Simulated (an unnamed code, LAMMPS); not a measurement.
# Rapidly quenched Si24Mg76 (at. %) (110 atoms): cheaper and dearer calculations compared

One fixed geometry of rapidly quenched Si24Mg76 (at. %) (110 atoms) is solved on a ladder of settings. A setting counts as converged where the r.m.s. difference of forces stays under 1 % of the r.m.s. force.

Calculated with the unnamed code; Kohn-Sham DFT, PBE, PAW (set soft_2), plane waves.

Report form: the programs' logs are mostly left out.

## 1. The starting structure

The cell holds 110 atoms: 26 Si and 84 Mg. Cell: a = 13.636 Å, b = 13.636 Å, c = 13.636 Å, α = 90.0°, β = 90.0°, γ = 90.0°. 110 atoms (26 Si, 84 Mg) placed at random at 1.75 g/cm³, melted at 2000 K for 10 ps at fixed volume with the MEAM Al-Si-Mg-Cu-Fe potential (Jelinek et al., Phys. Rev. B 85, 245102 (2012)). Quenched from 2000 K to 300 K at 5 K/ps and zero pressure, held 5 ps.

Before any run, some limits are plain. The quench rate of 5 K/ps far exceeds what a furnace or splat quench reaches, so expect more defects and frozen-in strain than in a real sample. The starting topology of bonds comes from the classical model, and needn't be the one that DFT or experiment would give. Only the Γ point is sampled in the main run, in a cell whose shortest periodic width is 14 Å.

## 2. The classical run that made the cell

A classical potential supplies the starting structure, since it reaches far longer times than DFT.

This step: classical MD, MEAM Al-Si-Mg-Cu-Fe potential (Jelinek et al., Phys. Rev. B 85, 245102 (2012)) (LAMMPS 22 Jul 2025 - Update 4).

File in.lmp:

```
# melt-quench of Si26Mg84
units metal
atom_style atomic
boundary p p p
region box block 0 13.8036 0 13.8036 0 13.8036
create_box 2 box
mass 1 28.0850   # Si
mass 2 24.3050   # Mg
create_atoms 1 random 26 119203 NULL overlap 2.07 maxtry 2000
create_atoms 2 random 84 119210 NULL overlap 2.07 maxtry 2000
pair_style meam
pair_coeff * * library.meam AlS SiS MgS CuS FeS AlSiMgCuFe.meam SiS MgS
neigh_modify delay 0 every 1 check yes
thermo_style custom step time temp pe press density
thermo_modify norm yes
timestep 0.002
thermo 100
min_style cg
minimize 1e-4 1e-4 200 2000
reset_timestep 0
velocity all create 2000 119204 mom yes dist gaussian
fix lim all nve/limit 0.05
fix lan all langevin 2000 2000 0.2 119205 zero yes
thermo 500
run 1000 post no
unfix lim
unfix lan
thermo 833
fix md all nvt temp 2000 2000 0.2
run 5000 post no
unfix md
thermo 17000
fix md all npt temp 2000 300 0.2 iso 0 0 2
run 170000 post no
unfix md
thermo 1250
fix md all npt temp 300 300 0.2 iso 0 0 2
run 2500 post no
unfix md
write_dump all custom glass.dump id type xs ys zs modify sort id
```

On the command line:

```bash
> lmp -in in.lmp -log none -nocite
```

## 3. Plane-wave single point

This run is the reference for what follows, at a cutoff of 420 eV.

File input.yaml:

```yaml
crystal:
  lattice:
    - [13.63599, 0.0, 0.0]
    - [0.0, 13.63599, 0.0]
    - [0.0, 0.0, 13.63599]
  atoms:
    - { symbol: Si, position: [0.70299, 0.045, 0.03829] }
    - { symbol: Si, position: [0.53773, 0.94667, 0.84923] }
    - { symbol: Si, position: [0.44605, 0.40877, 0.16538] }
    - { symbol: Si, position: [0.35184, 0.6164, 0.62943] }
    - { symbol: Si, position: [0.47756, 0.22869, 0.5554] }
    - { symbol: Si, position: [0.765, 0.21962, 0.26229] }
    - { symbol: Si, position: [0.90295, 0.43666, 0.01339] }
    - { symbol: Si, position: [0.04866, 0.67461, 0.5215] }
    - { symbol: Si, position: [0.87662, 0.82354, 0.79554] }
    - { symbol: Si, position: [0.53225, 0.88062, 0.63955] }
    - { symbol: Si, position: [0.13887, 0.30314, 0.0497] }
    - { symbol: Si, position: [0.30474, 0.39928, 0.40933] }
    - { symbol: Si, position: [0.36729, 0.12005, 0.88693] }
    - { symbol: Si, position: [0.47177, 0.61052, 0.44209] }
    - { symbol: Si, position: [0.01741, 0.05989, 0.53934] }
    - { symbol: Si, position: [0.18335, 0.62618, 0.25424] }
    - { symbol: Si, position: [0.71443, 0.66971, 0.09547] }
    - { symbol: Si, position: [0.27922, 0.46004, 0.01815] }
    - { symbol: Si, position: [0.83112, 0.76675, 0.46373] }
    - { symbol: Si, position: [0.27295, 0.98162, 0.12809] }
    - { symbol: Si, position: [0.19675, 0.72987, 0.89082] }
    - { symbol: Si, position: [0.66243, 0.3413, 0.84846] }
    - { symbol: Si, position: [0.96564, 0.37484, 0.33002] }
    - { symbol: Si, position: [0.10192, 0.34985, 0.71437] }
    - { symbol: Si, position: [0.88258, 0.83349, 0.18659] }
    - { symbol: Si, position: [0.83083, 0.44369, 0.60706] }
    - { symbol: Mg, position: [0.75125, 0.88724, 0.62581] }
    - { symbol: Mg, position: [0.15375, 0.04683, 0.37847] }
    - { symbol: Mg, position: [0.25627, 0.39322, 0.22116] }
    - { symbol: Mg, position: [0.98619, 0.71172, 0.3223] }
    - { symbol: Mg, position: [0.73455, 0.9975, 0.83995] }
    - { symbol: Mg, position: [0.57391, 0.1564, 0.91303] }
    - { symbol: Mg, position: [0.80268, 0.41089, 0.20697] }
    - { symbol: Mg, position: [0.69899, 0.53236, 0.76638] }
    - { symbol: Mg, position: [0.20452, 0.63815, 0.06043] }
    - { symbol: Mg, position: [0.24931, 0.30917, 0.85341] }
    - { symbol: Mg, position: [0.46696, 0.26616, 0.76945] }
    - { symbol: Mg, position: [0.28659, 0.22305, 0.63079] }
    - { symbol: Mg, position: [0.4944, 0.3044, 0.36132] }
    - { symbol: Mg, position: [0.72379, 0.96761, 0.39724] }
    - { symbol: Mg, position: [0.66098, 0.76313, 0.79759] }
    - { symbol: Mg, position: [0.39476, 0.62819, 0.94196] }
    - { symbol: Mg, position: [0.58494, 0.08284, 0.66985] }
    - { symbol: Mg, position: [0.16065, 0.10518, 0.9574] }
    - { symbol: Mg, position: [0.64412, 0.34334, 0.64388] }
    - { symbol: Mg, position: [0.54674, 0.66208, 0.62785] }
    - { symbol: Mg, position: [0.7415, 0.69509, 0.28896] }
    - { symbol: Mg, position: [0.19772, 0.77016, 0.64979] }
    - { symbol: Mg, position: [0.78182, 0.34442, 0.43686] }
    - { symbol: Mg, position: [0.89483, 0.62392, 0.13717] }
    - { symbol: Mg, position: [0.92853, 0.02903, 0.7435] }
    - { symbol: Mg, position: [0.78861, 0.83989, 0.00107] }
    - { symbol: Mg, position: [0.90849, 0.47423, 0.80128] }
    - { symbol: Mg, position: [0.8702, 0.5536, 0.41529] }
    - { symbol: Mg, position: [0.80878, 0.08921, 0.55425] }
    - { symbol: Mg, position: [0.08645, 0.92041, 0.83143] }
    - { symbol: Mg, position: [0.911, 0.02053, 0.97802] }
    - { symbol: Mg, position: [0.38152, 0.80211, 0.5188] }
    - { symbol: Mg, position: [0.09401, 0.47385, 0.92469] }
    - { symbol: Mg, position: [0.32203, 0.17245, 0.42894] }
    - { symbol: Mg, position: [0.09495, 0.50187, 0.38811] }
    - { symbol: Mg, position: [0.16771, 0.16201, 0.20186] }
    - { symbol: Mg, position: [0.39976, 0.78306, 0.7721] }
    - { symbol: Mg, position: [0.53164, 0.58192, 0.0942] }
    - { symbol: Mg, position: [0.16373, 0.81235, 0.19419] }
    - { symbol: Mg, position: [0.00561, 0.78578, 0.99953] }
    - { symbol: Mg, position: [0.29856, 0.9208, 0.92366] }
    - { symbol: Mg, position: [0.34747, 0.25653, 0.06279] }
    - { symbol: Mg, position: [0.06486, 0.9814, 0.14278] }
    - { symbol: Mg, position: [0.49048, 0.40121, 0.96928] }
    - { symbol: Mg, position: [0.46898, 0.49438, 0.77097] }
    - { symbol: Mg, position: [0.45886, 0.44818, 0.53771] }
    - { symbol: Mg, position: [0.39348, 0.10963, 0.24238] }
    - { symbol: Mg, position: [0.21952, 0.01823, 0.58921] }
    - { symbol: Mg, position: [0.12749, 0.28111, 0.41575] }
    - { symbol: Mg, position: [0.93348, 0.92605, 0.36117] }
    - { symbol: Mg, position: [0.49701, 0.75715, 0.29906] }
    - { symbol: Mg, position: [0.00028, 0.25956, 0.88792] }
    [... 26 atom lines left out ...]
    - { symbol: Mg, position: [0.86835, 0.66335, 0.62961] }
    - { symbol: Mg, position: [0.6242, 0.78484, 0.46765] }
    - { symbol: Mg, position: [0.23701, 0.44541, 0.58768] }
    - { symbol: Mg, position: [0.47914, 0.01798, 0.04852] }
    - { symbol: Mg, position: [0.84244, 0.04821, 0.18564] }
    - { symbol: Mg, position: [0.6461, 0.16899, 0.45383] }
kpoints:
  mp_grid: { grid: [1, 1, 1] }
hamiltonian:
  xc: pbe
scf:
  occupations: { method: methfessel_paxton, width: 0.15 }
output:
  forces: true
  stress: true
  populations: true
  dos:
    method: { smearing: { sigma: 0.15 } }
    de: 0.1
    projected: { site_lists: { Mg: [Mg], Si: [Si] } }
  eigenvalues: true
  write_density: true
  write_potential: true
  volumetric_format: npy
```

On the command line:

```bash
> dft run input.yaml --threads 4 --pin off --max-ram 15872MiB --backend cpu --events-out ev --progress --plain --runs-dir out
```

Run time: 60 s. Hardware: 4 threads of Arm Neoverse V1, shared host; peak memory 3.6 GiB; 3.9 min of CPU time.

Read from the output:

```yaml
free_energy: -178113.2889 eV
free_energy_per_atom: -1619.2117 eV/atom
scf_cycles: 9
pressure: -1.998 GPa
r_m_s_force_component: 0.3005 eV/Å
longest_force: 1.225 eV/Å
fermi_energy: 5.561 eV
levels_partly_filled_by_over_2_per_cent: 7
spilling_of_the_projection: 0.0295
```

The r.m.s. force component of 0.30 eV/Å and the pressure of -2.0 GPa set the scale for the differences below.

## 4. Spin polarised

Spin is switched on, but no starting moments are typed.

input.yaml, the sections that differ from step 3:

```yaml
scf:
  occupations: { method: methfessel_paxton, width: 0.15 }
  lower_state_search: "off"
output:
  forces: true
  stress: true
  populations: intrinsic
  dos:
    method: { smearing: { sigma: 0.1 } }
    de: 0.1
    projected: { site_lists: { Mg: [Mg], Si: [Si] } }
  eigenvalues: true
magnetization:
  spin_polarized: true
# crystal, kpoints, hamiltonian: as in step 3
```

Elapsed: 97 s, on 4 threads; peak memory 6 GiB; 6.4 min of CPU time.

The program notes that spin was on with no starting moments and the stability of the SCF solution was not settled.

Keys that differ from the reference: magnetization.spin_polarized = true and scf.lower_state_search = "off".

Forces differ from the reference by 0.004 meV/Å r.m.s., 0.0013 % of their size. It took 97 s and 14 cycles; the reference's time can't be set against it, since the two runs asked for unlike analyses. The run ended on the unpolarised solution; from a start without moments that doesn't show that none is preferred.

The run gave:

```yaml
free_energy: -178113.2889 eV
free_energy_per_atom: -1619.2117 eV/atom
scf_cycles: 14
pressure: -1.998 GPa
r_m_s_force_component: 0.3005 eV/Å
longest_force: 1.225 eV/Å
fermi_energy: 5.561 eV
levels_partly_filled_by_over_2_per_cent: 14
```

Length of the force by element and coordination:

```csv
element,coordination,atoms,mean length of the force (eV/Å),spread,least,most
Mg,all,84,0.458,0.206,0.135,1.08
Mg,8,2,0.705,0.305,0.401,1.01
Mg,9,17,0.419,0.189,0.230,0.955
Mg,10,22,0.558,0.235,0.162,1.08
Mg,11,25,0.429,0.165,0.201,0.873
Mg,12,18,0.383,0.147,0.135,0.649
Si,all,26,0.505,0.278,0.123,1.23
Si,7,2,0.641,0.247,0.394,0.888
Si,8,8,0.616,0.245,0.264,0.991
Si,9,13,0.488,0.271,0.240,1.23
Si,10,2,0.125,0.0018,0.123,0.127
Si,11,1,0.342,0,0.342,0.342
```

Intrinsic-atomic-orbital charges by element and coordination:

| element | coordination | atoms | mean charge (e) | spread | least | most |
| --- | --- | --- | --- | --- | --- | --- |
| Mg | all | 84 | 0.739 | 0.161 | 0.338 | 1.07 |
| Mg | 8 | 2 | 0.533 | 0.0248 | 0.508 | 0.558 |
| Mg | 9 | 17 | 0.698 | 0.169 | 0.491 | 1.06 |
| Mg | 10 | 22 | 0.706 | 0.177 | 0.338 | 1.07 |
| Mg | 11 | 25 | 0.780 | 0.133 | 0.517 | 0.982 |
| Mg | 12 | 18 | 0.785 | 0.138 | 0.545 | 1.03 |
| Si | all | 26 | -2.39 | 0.137 | -2.59 | -2.02 |
| Si | 7 | 2 | -2.21 | 0.193 | -2.40 | -2.02 |
| Si | 8 | 8 | -2.34 | 0.158 | -2.59 | -2.06 |
| Si | 9 | 13 | -2.42 | 0.0819 | -2.51 | -2.23 |
| Si | 10 | 2 | -2.50 | 0.0419 | -2.55 | -2.46 |
| Si | 11 | 1 | -2.47 | 0 | -2.47 | -2.47 |

Density of states as counts of states in windows of 1 eV (from the Fermi level), total and the larger projections:

| from (eV) | to (eV) | total up | total down | Mg s | Si p | Si s |
| --- | --- | --- | --- | --- | --- | --- |
| -14 | -10 | 0.0 | 0.0 | 0.0 | 0.0 | 0.0 |
| -10 | -9 | 1.1 | 1.1 | 1.0 | 0.1 | 1.2 |
| -9 | -8 | 9.3 | 9.3 | 6.2 | 0.6 | 11.6 |
| -8 | -7 | 13.5 | 13.5 | 5.5 | 1.0 | 20.2 |
| -7 | -6 | 2.1 | 2.1 | 0.5 | 0.4 | 3.3 |
| -6 | -5 | 5.0 | 5.0 | 6.5 | 2.8 | 0.6 |
| -5 | -4 | 17.4 | 17.4 | 16.5 | 14.6 | 3.0 |
| -4 | -3 | 22.8 | 22.8 | 18.6 | 22.5 | 2.4 |
| -3 | -2 | 18.2 | 18.2 | 12.6 | 18.5 | 1.6 |
| -2 | -1 | 24.8 | 24.8 | 11.9 | 27.6 | 2.0 |
| -1 | 0 | 22.9 | 22.9 | 14.6 | 16.2 | 1.6 |
| 0 | 1 | 26.9 | 26.9 | 17.6 | 11.7 | 1.2 |
| 1 | 2 | 26.5 | 26.5 | 14.0 | 10.0 | 0.8 |
| 2 | 3 | 29.5 | 29.5 | 11.0 | 7.4 | 0.7 |

The stored curve holds about 274 of the 944 electrons; the rest, give or take the few that broadening carries across the Fermi level, lie in deeper levels below its range.

The levels nearest the highest filled one (over half full), pooled over k-points and spins:

```
level less the highest filled one (eV)  occupation
                                -0.052       0.929
                                -0.052       0.929
                               -0.0256       0.837
                               -0.0256       0.837
                                     0       0.722
                                     0       0.722
                                0.0602       0.392
                                0.0602       0.392
                                 0.118       0.122
                                 0.118       0.122
                                 0.148       0.035
                                 0.148       0.035
```

## 5. K-mesh 2×2×2

A denser mesh tests the sampling of the Brillouin zone.

input.yaml, the sections that differ from step 4:

```yaml
kpoints:
  mp_grid: { grid: [2, 2, 2] }
scf:
  occupations: { method: methfessel_paxton, width: 0.15 }
output:
  forces: true
  stress: true
  populations: true
  dos:
    method: { smearing: { sigma: 0.08 } }
    de: 0.1
    projected: { site_lists: { Mg: [Mg], Si: [Si] } }
  eigenvalues: true
# crystal, hamiltonian: as in step 4
# magnetization: removed
```

Run time: 11 min. Hardware: 4 threads; peak memory 11 GiB; 38 min of CPU time.

The program notes that it cut back its work space to fit the memory limit.

Forces differ from the reference by 80 meV/Å r.m.s., 27 % of their size, far over a tolerance of 1 %; the energy by -22 meV/atom and the pressure by -0.17 GPa. It took 11 min and 8 cycles; the reference's time can't be set against it, since the two runs asked for unlike analyses. This is the tighter run, so the reference isn't converged in this setting (nor is this run shown to be).

## 6. Dispersion D4

Semilocal functionals miss long-range dispersion, so a term for it is added. Such a term doesn't depend on the density, so the levels stay.

This step: Kohn-Sham DFT, PBE+D4, PAW (set soft_2), plane waves (unnamed code).

input.yaml, the sections that differ from step 5:

```yaml
kpoints:
  mp_grid: { grid: [1, 1, 1] }
hamiltonian:
  xc: pbe
  dispersion: d4
output:
  forces: true
  stress: true
  populations: true
  dos:
    method: { smearing: { sigma: 0.15 } }
    de: 0.1
    projected: { site_lists: { Mg: [Mg], Si: [Si] } }
  eigenvalues: true
# crystal, scf: as in step 5
```

Wall time 57 s (4 threads); peak memory 3.7 GiB; 3.7 min of CPU time.

The program notes that the dispersion model switches parameters near this geometry.

Forces differ from the reference by 4.6 meV/Å r.m.s., 1.5 % of their size; the pressure by -1.3 GPa. The program warns that the dispersion model switches parameters near this geometry, so part of the change in forces and pressure may be an artefact.

## 7. Functional BLYP

BLYP pairs Becke exchange with LYP correlation, a common choice for molecules and liquids; it tends to underbind solids.

This step: Kohn-Sham DFT, BLYP, PAW (set soft_2), plane waves (unnamed code).

Edit input.yaml of step 6 so:

```diff
@@ -10,4 +10,3 @@
 hamiltonian:
-  xc: pbe
-  dispersion: d4
+  xc: blyp
 scf:
@@ -19,3 +18,3 @@
   dos:
-    method: { smearing: { sigma: 0.15 } }
+    method: { smearing: { sigma: 0.1 } }
     de: 0.1
```

Elapsed: 61 s, on 4 threads; peak memory 3.7 GiB.

Forces differ from the reference by 54 meV/Å r.m.s., 18 % of their size; the pressure by +1.5 GPa.

## 8. Functional LDA

LDA has no gradient correction and tends to overbind.

This step: Kohn-Sham DFT, LDA, PAW (set soft_2), plane waves (unnamed code).

Edit input.yaml of step 7 so:

```diff
@@ -10,3 +10,3 @@
 hamiltonian:
-  xc: blyp
+  xc: lda
 scf:
@@ -18,3 +18,3 @@
   dos:
-    method: { smearing: { sigma: 0.1 } }
+    method: { smearing: { sigma: 0.08 } }
     de: 0.1
```

Run time: 56 s. Hardware: 4 threads; peak memory 3.4 GiB.

Forces differ from the reference by 38 meV/Å r.m.s., 13 % of their size; the pressure by -2.1 GPa.

## 9. Cutoff 500 eV

The basis is enlarged, to see how much basis error the reference still holds. It goes from 420 to 500 eV.

This step: Kohn-Sham DFT, PBE, PAW (set soft_2), plane waves (unnamed code).

Edit input.yaml of step 8 so:

```diff
@@ -10,3 +10,3 @@
 hamiltonian:
-  xc: lda
+  xc: pbe
 scf:
@@ -16,3 +16,3 @@
   stress: true
-  populations: true
+  populations: intrinsic
   dos:
@@ -22 +22,3 @@
   eigenvalues: true
+basis:
+  ecutwfc: "500 eV"
```

It took 73 s on 4 threads; peak memory 4.5 GiB; 4.7 min of CPU time.

Forces differ from the reference by 0.032 meV/Å r.m.s., 0.011 % of their size, well within a tolerance of 1 %; the energy by -0.16 meV/atom.

## 10. The ladder side by side

Differences are against the plane-wave reference (Kohn-Sham DFT, PBE, PAW (set soft_2), plane waves), whose r.m.s. force component is 0.300 eV/Å. Energies are set beside the reference only for runs with its functional, potentials and electron count. The program adds a Pulay correction for the finite basis to its stress, so pressure follows the cutoff otherwise than in a code without one. Times are for 4 threads of Arm Neoverse V1, shared host. The reference's time includes grids, which some other runs skip.

```csv
run,"Δ force, r.m.s. (meV/Å)",share of r.m.s. force (%),Δ energy (meV/atom),Δ pressure (GPa),cycles,time,host memory (GiB)
reference,-,-,-,-,9,60 s,3.6
spin polarised §,0.004,0.0013,0,0,14,97 s,6.0
k-mesh 2×2×2,80.4,26.7,-21.6,-0.166,8,11 min,11
dispersion D4 ‡,4.55,1.52,-,-1.27,9,57 s,3.7
functional BLYP,54.0,18.0,-,1.48,10,61 s,3.7
functional LDA,38.2,12.7,-,-2.06,9,56 s,3.4
cutoff 500 eV,0.032,0.0107,-0.157,-0.0012,9,73 s,4.5
```

‡ The program warns that the dispersion model switches parameters near this geometry, so part of these differences may be an artefact. § No starting moments were typed, so this run doesn't test for magnetism.

[end of part 1 of 2]

[Logs are printed without paths, hosts, clocks, repeated set-up lines and the standing remarks that a program may print on its own settings, such as how far it seeks lower states.]

[Hosts, paths, dates, database ids (printed as entryN), source tags and the programs' standing remarks are cut or masked in the printed files.]
